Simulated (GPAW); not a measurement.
### WS2 (Tungstenite): optical spectrum from first principles

Symmetry: P6_3/mmc, No. 194, hexagonal system. Conventional cell: a = 3.180 Å, b = 3.180 Å, c = 12.500 Å, α = 90.00°, β = 90.00°, γ = 120.00°. Nearest to W lie 6 S at 2.41 Å. Nearest to S lie 3 W at 2.41 Å. Farther neighbours and most contacts between anions are not listed.

```xyz
6
Lattice="3.1800 0.0000 0.0000 -1.5900 2.7540 0.0000 0.0000 0.0000 12.5000" Properties=species:S:1:pos:R:3 pbc="T T T"
W     1.5900    0.9180    9.3750
W     0.0000    1.8360    3.1250
S     1.5900    0.9180    4.6875
S     0.0000    1.8360   10.9375
S     1.5900    0.9180    1.5625
S     0.0000    1.8360    7.8125
```

```yaml
method: DFT, PBE, plane-wave PAW (GPAW data sets), scalar-relativistic, RPA, optical limit (and 2 further levels or steps)
program: GPAW 26.7.0
settings_of_one_run: response mesh 12×12×3, line width 0.12 eV, local field cutoff 50 eV, cutoff 550 eV, RPA kernel
cost: 3 runs, 11 min in all on 1 thread of Arm Neoverse V1, shared host (the runs of this entry)
notes: The database entry behind the starting cell differs from later determinations by our own check (an axis about 1.4 % long against later determinations). In this version of GPAW the matrix elements of the optical limit are incomplete, which can lower ε − 1 by up to a tenth where first-row anions or d states rule, and shift it by more in d metals. Excitons and phonon-assisted transitions are missing; PBE gaps are as a rule too small, which pulls the onset down and ε∞ up. Distinct maxima of Im ε, read by a parabola through the highest points, lie at 3.02 eV (16), 3.33 eV (16), 4.17 eV (12) and 4.65 eV (14) for E ∥ x. Spin-orbit coupling is left out although heavy atoms are present.
electronic_dielectric_constant_eps_infinity_mean_over_x_y_and_z_by_symmetry_where_fewer_were_run_rpa: 9.95
main_peak_of_im_epsilon_first_axis: 3.33 eV
```

At this level (PBE, RPA) WS2 has a mean ε∞ = 9.95 and n = 3.60 at 1550 nm (E ∥ x), and Im ε peaks at 3.3 eV (E ∥ x). On the mesh the gap is 1.05 eV and the least direct gap 1.74 eV, so on this mesh the band edges lie at different points.

[Machine, clock and banner lines and Python warnings are left out of the logs.]

[Logs are printed without paths, hosts, clocks, repeated set-up lines and the standing remarks that a program may print on its own settings, such as how far it seeks lower states.]

[Hosts, paths, dates, database ids (printed as entryN), source tags and the programs' standing remarks are cut or masked in the printed files.]
